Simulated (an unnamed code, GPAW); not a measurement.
# CrTe2 (model structure) sheet: optical absorption, part 2 of 2

A sheet has no bulk dielectric constant, so the results for CrTe2 (model structure) are given per area. The structure is a model built here, which may or may not match a known phase. The cell is first relaxed with the unnamed code.

GPAW 26.7.0; DFT, LDA, plane-wave PAW (GPAW data sets), scalar-relativistic, RPA, optical limit.

So far: The structure; Relaxation.

## 3. Ground state

First the ground state: is it a metal or has it a gap?

This step: DFT, LDA, plane-wave PAW (GPAW data sets), scalar-relativistic, ground state (GPAW 26.7.0).

The cell differs from the one that the last finished run ended in (c 29.995 → 18.854 Å).

gs.py

```python
from ase import Atoms
from ase.dft.bandgap import bandgap
from gpaw import GPAW, PW, FermiDirac

atoms = Atoms(['Te', 'Te', 'Cr'],
              cell=[[3.594373879423, 0.000000000000, 0.000000000000],
                    [-1.797186939712, 3.112819090280, 0.000000000000],
                    [0.000000000000, 0.000000000000, 18.853595520000]],
              scaled_positions=[[0.000000000000, 1.000000000000, 0.585739297800],
                                [0.666666666667, 0.333333333333, 0.414260702200],
                                [0.333333333333, 0.666666666667, 0.500000000000]],
              pbc=[True, True, False])
atoms.set_initial_magnetic_moments([0.0, 0.0, 3.0])
atoms.calc = GPAW(mode=PW(400), xc='LDA', kpts={'size': (7, 7, 1), 'gamma': True},
                  occupations=FermiDirac(0.05), maxiter=150, txt='gs.txt')
print('energy (eV)', atoms.get_potential_energy())
print('Fermi level (eV)', atoms.calc.get_fermi_level())
print('valence electrons', atoms.calc.get_number_of_electrons())
print('gap (eV)', bandgap(atoms.calc, output=None)[0])
print('direct gap (eV)', bandgap(atoms.calc, direct=True, output=None)[0])
print('moments', atoms.get_magnetic_moments().round(3).tolist())
atoms.calc.write('gs.gpw')
```

The run is started by

```console
OMP_NUM_THREADS=1 python gs.py
```

Numbers of over 12 decimals in the logs are rounded to 6 here.

Log:

```text
__  _  _
 | _ |_)|_||  |
 |__||  | ||/\| - 26.7.0

Versions:
  Python: 3.12.14
  ASE:    3.29.0
  Numpy:  2.5.5
  Scipy:  1.18.1
  Libxc:  7.0.0

Input parameters:
  mode=PW(ecut=400.0),
  kpts=MonkhorstPack(size=(7, 7, 1), gamma=True),
  maxiter=150,
  occupations=Occupations(name='fermi-dirac', width=0.05, fixmagmom=False),
  xc=XC(name='LDA')

Diagonalizing LCAO Hamiltonian
Converting LCAO to pw mode

         Te

            Cr

                Te

Atoms  # Å, Bohr magnetons
|   | symbol |         x |        y |         z |    initial magnetic moments |
| 0 |     Te | -1.797187 | 3.112819 | 11.043292 | ( 0.0000,  0.0000,  0.0000) |
| 1 |     Te |  1.797187 | 1.037606 |  7.810304 | ( 0.0000,  0.0000,  0.0000) |
| 2 |     Cr | -0.000000 | 2.075213 |  9.426798 | ( 0.0000,  0.0000,  3.0000) |

Unit cell  # Å
| periodic |         x |        y |         z |   lengths |     angles |
|      yes |  3.594374 | 0.000000 |  0.000000 |  3.594374 |  90.000000 |
|      yes | -1.797187 | 3.112819 |  0.000000 |  3.594374 |  90.000000 |
|       no |  0.000000 | 0.000000 | 18.853596 | 18.853596 | 120.000000 |

Number of symmetries: 6
Symmetry operations  # r_c * U_cc + t_c -> r_c
|   | kind |            matrix            |
| 0 |  σ   |  1, 1, 0,  0,-1, 0,  0, 0, 1 |
| 1 |  E   |  1, 0, 0,  0, 1, 0,  0, 0, 1 |
| 2 |  C3  |  0, 1, 0, -1,-1, 0,  0, 0, 1 |
| 3 |  σ   |  0,-1, 0, -1, 0, 0,  0, 0, 1 |
| 4 |  σ   | -1, 0, 0,  1, 1, 0,  0, 0, 1 |
| 5 |  C3  | -1,-1, 0,  1, 0, 0,  0, 0, 1 |

BZ-sampling:
  Number of BZ points: 49
  Number of IBZ points: 8

  Monkhorst-Pack size: [7, 7, 1]
  Monkhorst-Pack shift: [0, 0, 0]

K-points  # in reciprocal-cell coordinates
|   |                                coordinates |     weight |
| 0 | (  0.00000000,   0.00000000,   0.00000000) | 0.02040816 |
| 1 | (  0.14285714,   0.00000000,   0.00000000) | 0.12244898 |
| 2 | (  0.28571429,  -0.14285714,   0.00000000) | 0.12244898 |
| 3 | (  0.28571429,   0.00000000,   0.00000000) | 0.12244898 |
| 4 | (  0.42857143,  -0.14285714,   0.00000000) | 0.24489796 |
| 5 | (  0.42857143,   0.00000000,   0.00000000) | 0.12244898 |
| 6 | (  0.42857143,   0.28571429,   0.00000000) | 0.12244898 |
| 7 | (  0.42857143,   0.42857143,   0.00000000) | 0.12244898 |

Plane wave coefficients: 3852
Cutoff: 400.0 eV

Spin-components: 2 (collinear spins)
Bands:           17
Projectors:      16
Spin-degeneracy: 1
Datatype:        complex128

Parallelization:
  kpt:    1
  domain: 1
  band:   1

Density:
  Valence electrons: 18.0
  Components: 2
  Grid points: [18 18 90]
  Charge: 0.0  # |e|

Potential:
  Grid points: [18 18 90]

species:
  Te:
    name:    Tellurium
    id:
    Z:       52.0
    valence: 6
    core:    46
    charge:  0.0  # [|e|]
    compensation charges:
      type: gauss
      rc: 0.36  # [Å]
      lmax: 2
    cutoffs:
      filter: 2.09  # [Å]
      core: 3.17  # [Å]
    projectors
    | kind |    occ | energy [eV] | rcut [Å] |
    |   5s |  2.000 |     -15.337 |    1.180 |
    |   5p |  4.000 |      -6.113 |    1.196 |
    |    s |        |      11.875 |    1.180 |
    |    p |        |      21.098 |    1.196 |
    |    d |        |       0.000 |    1.238 |

    Using partial waves for Te as LCAO basis

  Cr:
    name:    Chromium
    id:
    Z:       24.0
    valence: 6
    core:    18
    charge:  0.0  # [|e|]
    compensation charges:
      type: gauss
      rc: 0.35  # [Å]
      lmax: 2
    cutoffs:
      filter: 2.14  # [Å]
      core: 3.04  # [Å]
    projectors
    | kind |    occ | energy [eV] | rcut [Å] |
    |   4s |  1.000 |      -4.191 |    1.164 |
    |   4p |  0.000 |      -1.079 |    1.217 |
    |   3d |  5.000 |      -3.128 |    1.111 |
    |    s |        |      23.021 |    1.164 |
    |    p |        |      26.132 |    1.217 |
    |    d |        |      24.083 |    1.111 |

    Using partial waves for Cr as LCAO basis

Reference energy: -397801.675648  # eV

eigensolver:
  PPCG
  Converge bands: occupied
  niter=2

density mixing:
  MSR1-Mixer
  Pratt-step length: 0.05
  Maximum mixing coefficient: 0.75
  Old densities: 10
  SVD Regularization: 0.005
  Good broyden scale: 1.0
  Trust region scale: 1.0
  Backstep threshold: 4.0
  History deletion threshold: 6.0
  Fourier metric: weight=20.0, sigma=0.015

occupation numbers:
  Fermi-Dirac:
    width: 0.0500  # eV

poisson solver:
  ecut: 3200.0  # eV

xc functional:
  name: None

convergence criteria:
- Maximum [total energy] change in last 3 cyles: 0.0005 eV / valence electron
- Maximum integral of absolute [dens]ity change: 0.0001 electrons / valence electron
- Maximum integral of absolute [eigenst]ate change: 4e-08 eV^2 / valence electron
maximum number of iterations: 150

SCF iterations
|iter     |      energy | eigst |  dens |  magmom |
|iter:   1||  -21.153144 | +0.20 |       |  +2.9861|
|iter:   2||  -18.364891 | -0.75 | -0.45 |  +2.9184|
|iter:   3||  -18.226873 | -1.91 | -0.83 |  +2.8745|
|iter:   4||  -18.247040 | -2.11 | -0.95 |  +2.7349|
|iter:   5||  -18.256437 | -2.47 | -1.05 |  +2.5604|
|iter:   6||  -18.263686 | -2.23 | -1.21 |  +2.3791|
|iter:   7||  -18.282300 | -2.53 | -1.55 |  +2.2787|
|iter:   8||  -18.278476 | -2.96 | -1.79 |  +2.3278|
|iter:   9||  -18.279209c| -4.06 | -2.22 |  +2.3206|
|iter:  10||  -18.279406c| -4.38 | -2.52 |  +2.3182|
|iter:  11||  -18.279474c| -4.65 | -2.87 |  +2.3220|
|iter:  12||  -18.279524c| -4.99 | -3.14 |  +2.3251|
|iter:  13||  -18.279530c| -5.34 | -3.86 |  +2.3257|
|iter:  14||  -18.279536c| -5.57 | -4.24c|  +2.3257|
|iter:  15||  -18.279537c| -5.97 | -4.38c|  +2.3257|
|iter:  16||  -18.279538c| -6.27 | -4.52c|  +2.3258|
|iter:  17||  -18.279537c| -6.68 | -4.66c|  +2.3258|
|iter:  18||  -18.279537c| -6.93 | -4.94c|  +2.3258|
|iter:  19||  -18.279538c| -7.36 | -5.03c|  +2.3258|
|iter:  20||  -18.279538c| -7.63c| -5.28c|  +2.3258|

Converged in 20 steps
Energy contributions relative to reference atoms: (reference = -397801.675648)

Energy contributions:
  Kinetic:          16.496339
  Coulomb:         -19.131072
  Zero:              0.277519
  External:          0.000000
  Xc:              -15.914198
  Entropy:          -0.016252
  Spinorbit:         0.000000
  ----------------------------
  Free energy:     -18.287663
  Extrapolated:    -18.279538

dipole moment: (-6.407351, -14.101934, -0.000438)  # |e|*Ang

Total magnetic moment: (0.000000, 0.000000, 2.325821)

Local magnetic moments
|        x |        y |         z |
| 0.000000 | 0.000000 | -0.103566 |  # Te   0
| 0.000000 | 0.000000 | -0.103566 |  # Te   1
| 0.000000 | 0.000000 |  2.364746 |  # Cr   2

Fermi level: -1.049
Eigenvalues  # (at kpt = [0.000, 0.000, 0.000])
| band index |      eig [eV] | occ [0-1] |      eig [eV] | occ [0-1] |
|          0 |       -13.760 |     1.000 |       -13.734 |     1.000 |
|          1 |       -12.605 |     1.000 |       -12.662 |     1.000 |
|          2 |        -5.778 |     1.000 |        -5.506 |     1.000 |
|          3 |        -3.364 |     1.000 |        -2.380 |     1.000 |
|          4 |        -3.363 |     1.000 |        -2.313 |     1.000 |
|          5 |        -2.370 |     1.000 |        -2.313 |     1.000 |
|          6 |        -2.176 |     1.000 |        -0.188 |     0.000 |
|          7 |        -2.175 |     1.000 |        -0.187 |     0.000 |
|          8 |        -1.918 |     1.000 |        -0.077 |     0.000 |
|          9 |         0.650 |     0.000 |         0.604 |     0.000 |
|         10 |         0.650 |     0.000 |         0.604 |     0.000 |
|         11 |         2.282 |     0.000 |         2.930 |     0.000 |
|         12 |         2.282 |     0.000 |         2.930 |     0.000 |
|         13 |         3.274 |     0.000 |         3.377 |     0.000 |
|         14 |         3.826 |     0.000 |         3.824 |     0.000 |
|        ... |               |           |               |           |
|         16 |         5.146 |     0.000 |         5.276 |     0.000 |

No gap
No difference between direct/indirect transitions
vacuum-level: 4.158  # V

--- standard output ---
energy (eV) -18.279538
Fermi level (eV) -1.048806
valence electrons 18.0
gap (eV) 0.0
direct gap (eV) 0.0
moments [-0.104, -0.104, 2.365]
```

This step gave:

| Quantity | Value |
| --- | --- |
| energy | -18.28 eV |
| Fermi energy | -1.049 eV |
| electrons | 18 |
| site moments | -0.104, -0.104, 2.365 μB |

There are states at the Fermi level within the smearing, so the occupations stay smeared and the carriers get a Drude term.

## 4. Bands for the response

At the fixed density, many empty bands are solved on the mesh of the response, since the spectrum sums over them.

This step: DFT, LDA, plane-wave PAW (GPAW data sets), scalar-relativistic, bands at fixed density (GPAW 26.7.0).

nscf.py

```python
from ase.dft.bandgap import bandgap
from gpaw import GPAW, FermiDirac

calc = GPAW('gs.gpw').fixed_density(kpts={'size': (30, 30, 1), 'gamma': True}, nbands=51, convergence={'bands': 45},
                                    occupations=FermiDirac(0.05), txt='nscf.txt')
print('gap (eV)', bandgap(calc, output=None)[0])
print('direct gap (eV)', bandgap(calc, direct=True, output=None)[0])
print('top band over the Fermi level (eV)', min(calc.get_eigenvalues(kpt=k)[44] for k in range(len(calc.get_ibz_k_points()))) - calc.get_fermi_level())
calc.write('full.gpw', mode='all')
```

The run is started by

```console
OMP_NUM_THREADS=1 python nscf.py
```

Log:

```text
Diagonalizing LCAO Hamiltonian
Converting LCAO to pw mode
convergence criteria:
- Maximum integral of absolute [eigenst]ate change: 4e-08 eV^2 / valence electron
maximum number of iterations: 150

SCF iterations
|iter     |      energy | eigst |  dens |  magmom |
|iter:   1||             | +3.54 |       |  +2.3258|
|iter:   2||             | +2.25 |       |  +2.3258|
|iter:   3||             | +1.53 |       |  +2.3258|
|iter:   4||             | +1.33 |       |  +2.3258|
|iter:   5||             | +1.06 |       |  +2.3258|
|iter:   6||             | +0.88 |       |  +2.3258|
|iter:   7||             | -0.36 |       |  +2.3258|
|iter:   8||             | -1.61 |       |  +2.3258|
|iter:   9||             | -2.58 |       |  +2.3258|
|iter:  10||             | -3.48 |       |  +2.3258|
|iter:  11||             | -4.23 |       |  +2.3258|
|iter:  12||             | -4.98 |       |  +2.3258|
|iter:  13||             | -5.63 |       |  +2.3258|
|iter:  14||             | -6.29 |       |  +2.3258|
|iter:  15||             | -6.80 |       |  +2.3258|
|iter:  16||             | -7.18 |       |  +2.3258|
|iter:  17||             | -7.43c|       |  +2.3258|
SCF steps: 17
  __  _  _
 | _ |_)|_||  |
 |__||  | ||/\| - 26.7.0

Versions:
  Python: 3.12.14
  ASE:    3.29.0
  Numpy:  2.5.5
  Scipy:  1.18.1
  Libxc:  7.0.0

Input parameters:
  mode=PW(ecut=400.0),
  convergence={'bands': 45},
  gpts=array([18, 18, 90]),
  kpts=MonkhorstPack(size=(30, 30, 1), gamma=True),
  maxiter=150,
  nbands=51,
  occupations=Occupations(name='fermi-dirac', width=0.05, fixmagmom=False),
  parallel={},
  xc=XC(name='LDA')

--- standard output ---
gap (eV) 0.0
direct gap (eV) 0.0
top band over the Fermi level (eV) 15.611669
```

## 5. Dielectric function, RPA

Transitions between filled and empty bands, summed over the zone, give the optical response, so mesh, band count and broadening shape it.

The induced potential is part of this response.

This step: DFT, LDA, plane-wave PAW (GPAW data sets), scalar-relativistic, RPA, optical limit (GPAW 26.7.0).

df.py

```python
from gpaw.response.df import DielectricFunction

df = DielectricFunction('full.gpw', frequencies={'type': 'nonlinear', 'domega0': 0.03, 'omega2': 8},
                        ecut=80,
                        eta=0.2,
                        nbands=45,
                        truncation='2D',
                        rate=0.05,
                        txt='df.txt')
for direction in ['x', 'z']:
    df.get_polarizability(xc='RPA', direction=direction, filename=f'df_{direction}.csv')
```

The run is started by

```console
OMP_NUM_THREADS=1 python df.py
```

Log:

```text
Using integrator: PointIntegrator
NonLinearFrequencyDescriptor(from 0.000 to 31.481 eV, 400 points)
Nonperiodic BCs:  [False False  True]
Using integrator: PointIntegrator
NonLinearFrequencyDescriptor(from 0.000 to 31.481 eV, 400 points)
Nonperiodic BCs:  [False False  True]
Using integrator: PointIntegrator

Calculating chi0 body with:
    Ground state adapter containing:
    Number of spins: 2
    Number of kpoints: 900
    Number of irreducible kpoints: 91
    Number of completely occupied states: 6
    Number of partially occupied states: 11

    Linear response parametrization:
    q_c: [0.0, 0.0, 0.0]
    Number of frequency points: 400
    Planewave cutoff: 80.0
    Number of bands: 45
    Number of planewaves: 357
    Broadening (eta): 0.2

Integrating chi0 body.

Symmetries of q_c:
    Direct symmetries (Uq -> q): 6
    Indirect symmetries (TUq -> q): 6
In total 12 allowed symmetries.

91 groups of equivalent kpoints. 89.888889% reduction.

Integral kind: spectral function

Calculating chi0 optical extensions with:
    Ground state adapter containing:
    Number of spins: 2
    Number of kpoints: 900
    Number of irreducible kpoints: 91
    Number of completely occupied states: 6
    Number of partially occupied states: 11

    Linear response parametrization:
    Number of frequency points: 400
    Planewave cutoff: 80.0
    Number of bands: 45
    Number of planewaves: 357
    Broadening (eta): 0.2
Integrating chi0 head and wings.

Symmetries of q_c:
    Direct symmetries (Uq -> q): 6
    Indirect symmetries (TUq -> q): 6
In total 12 allowed symmetries.

91 groups of equivalent kpoints. 89.888889% reduction.

Integral kind: spectral function wings

Calculating drude chi0 with:
    Number of frequency points:400
    Plasma frequency decay rate: 0.05 eV

    Ground state adapter containing:
    Number of spins: 2
    Number of kpoints: 900
    Number of irreducible kpoints: 91
    Number of completely occupied states: 6
    Number of partially occupied states: 11

Symmetries of q_c:
    Direct symmetries (Uq -> q): 6
    Indirect symmetries (TUq -> q): 6
In total 12 allowed symmetries.

91 groups of equivalent kpoints. 89.888889% reduction.

Integral kind: intraband
Plasma frequency:
[[1.95-0.j 0.  -0.j 0.  +0.j]
 [0.  -0.j 1.95-0.j 0.  +0.j]
 [0.  +0.j 0.  +0.j 0.04-0.j]]
```

Read-outs, printed or worked out from the files:

```
strongest absorbance peak : 15.04 eV
peak absorbance           : 14.01 %
```

Some rows of df_x.csv (energy; Re and Im without local fields; Re and Im with them):

```text
0.000000, 2307.202956, -0.000000, 2306.471276, -0.000000
0.460735, -11.839095, 12.801978, -12.512541, 12.669712
0.943989, 3.478323, 12.424030, 2.938224, 12.333204
1.451455, 1.978210, 8.106976, 1.276102, 7.760426
1.984998, 4.133743, 6.930887, 3.467903, 6.469515
2.546682, 0.577444, 8.616084, 0.435091, 8.084166
3.138794, 0.057846, 6.104830, -0.189022, 5.679113
3.763875, -0.498925, 4.819256, -0.637667, 4.536666
4.424758, -0.744390, 3.833365, -0.883531, 3.705504
5.124608, -0.837914, 2.882804, -1.096016, 2.749289
5.866977, 0.261679, 2.025766, -0.177621, 1.812339
6.655862, 0.512644, 2.571411, 0.151990, 2.247364
7.495775, 0.244813, 2.780244, -0.138326, 2.433766
8.391833, 0.010626, 3.030822, -0.483359, 2.538690
9.349861, -0.491993, 3.890137, -0.851131, 1.990598
10.376517, -1.446597, 2.190847, -0.987498, 1.425662
11.479449, -1.286202, 2.130994, -0.671575, 1.046412
12.667487, -1.747821, 1.570288, -0.433992, 1.041909
13.950874, -1.609959, 0.873574, -0.274343, 1.307326
15.341572, -1.334456, 0.455731, -1.101474, 1.577484
```

The absorbance of the free sheet, E ∥ x has structure finer than the step of the table below, so its rows give means over 0.5 eV, whole bins alone (the curve runs from 0.305 to 15.5 eV). Peaks (eV: height): 2.43: 11.7, 8.39: 11.9, 15.05: 14.0.

The absorbance of the free sheet, E ∥ x by photon energy; means over each step:

```csv
photon energy (eV),"absorbance of the free sheet, E ∥ x (%)"
1.0,6.70
1.5,6.66
2.0,8.05
2.5,11.4
3.0,10.2
3.5,10.1
4.0,9.89
4.5,9.49
5.0,8.66
5.5,6.79
6.0,6.83
6.5,8.39
7.0,9.73
7.5,10.3
8.0,11.1
8.5,11.7
9.0,11.0
9.5,10.5
10.0,9.69
10.5,8.39
11.0,7.61
11.5,7.14
12.0,7.16
12.5,7.65
13.0,8.05
13.5,8.91
14.0,10.6
14.5,12.3
15.0,13.8
```

The Im polarisability per area has structure finer than the step of the table below, so its rows give means over 0.5 eV, whole bins alone (the curve runs from 0.305 to 15.5 eV). Peaks (eV: height): E ∥ x 0.94: 12.3, 2.36: 8.73; E ∥ z 10.88: 1.23, 14.40: 1.90.

The Im polarisability per area by photon energy; means over each step:

```csv
photon energy (eV),E ∥ x (Å),E ∥ z (Å)
1.0,11.4,0.0135
1.5,7.56,0.0234
2.0,6.86,0.0294
2.5,8.13,0.0369
3.0,6.00,0.0358
3.5,5.09,0.0335
4.0,4.33,0.0395
4.5,3.67,0.0463
5.0,2.99,0.0605
5.5,2.09,0.111
6.0,1.92,0.163
6.5,2.22,0.164
7.0,2.42,0.198
7.5,2.42,0.224
8.0,2.46,0.254
8.5,2.47,0.323
9.0,2.18,0.417
9.5,1.95,0.529
10.0,1.69,0.756
10.5,1.37,1.13
11.0,1.18,1.19
11.5,1.05,0.997
12.0,1.01,0.978
12.5,1.04,1.01
13.0,1.06,1.18
13.5,1.14,1.37
14.0,1.33,1.63
14.5,1.53,1.88
15.0,1.69,1.80
```

The Re polarisability per area by photon energy:

```csv
photon energy (eV),E ∥ x (Å),E ∥ z (Å)
0.5,-8.93,0.809
1.0,2.30,0.820
1.5,1.35,0.827
2.0,3.52,0.828
2.5,0.724,0.835
3.0,-0.268,0.836
3.5,-0.620,0.859
4.0,-0.636,0.882
4.5,-0.859,0.915
5.0,-1.14,0.952
5.5,-0.839,1.02
6.0,0.0251,0.996
6.5,0.143,1.01
7.0,0.161,1.05
7.5,-0.140,1.09
8.0,-0.166,1.15
8.5,-0.581,1.23
9.0,-0.813,1.29
9.5,-0.875,1.34
10.0,-1.05,1.51
10.5,-0.957,1.29
11.0,-0.855,0.935
11.5,-0.665,0.818
12.0,-0.559,0.904
12.5,-0.447,0.928
13.0,-0.362,1.02
13.5,-0.257,0.938
14.0,-0.278,0.909
14.5,-0.388,0.443
15.0,-0.765,0.0349
15.5,-1.21,-0.311
```

## 6. Summary of results

- strongest absorbance peak: 15.0 eV
- peak absorbance: 14.0 %

In words: At this level (LDA, RPA) the CrTe2 sheet is metallic or nearly so and absorbs 10.8 % of green light at normal incidence. In the base run the highest peak of the absorbance, the carriers’ rise at the lowest energies apart, is 14.0 % of normally incident light, at 15.04 eV (E ∥ x, up to 16 eV). The carriers' damping of 0.05 eV is typed, not computed; it shapes the response at the lowest energies. Spin-orbit coupling is left out although heavy atoms are present. The magnetic state comes from one start and need not be the lowest. The sum runs over mesh points, so small or evenly spaced maxima can still be ripples of the mesh. The curves end at 16 eV, about where the summed bands run out. GPAW gives the polarisability directly, with the Coulomb interaction cut off across the sheet. In this version of GPAW the matrix elements of the optical limit are incomplete, which can lower ε − 1 by up to a tenth where first-row anions or d states rule, and shift it by more in d metals. GPAW's carrier term has the form −ωp²/(ω + i·rate)², which damps like twice the rate and fails at low energy, so the curves leave the lowest energies out.

[Machine, clock and banner lines and Python warnings are left out of the logs.]

[Logs are printed without paths, hosts, clocks, repeated set-up lines and the standing remarks that a program may print on its own settings, such as how far it seeks lower states.]

[Hosts, paths, dates, database ids (printed as entryN), source tags and the programs' standing remarks are cut or masked in the printed files.]
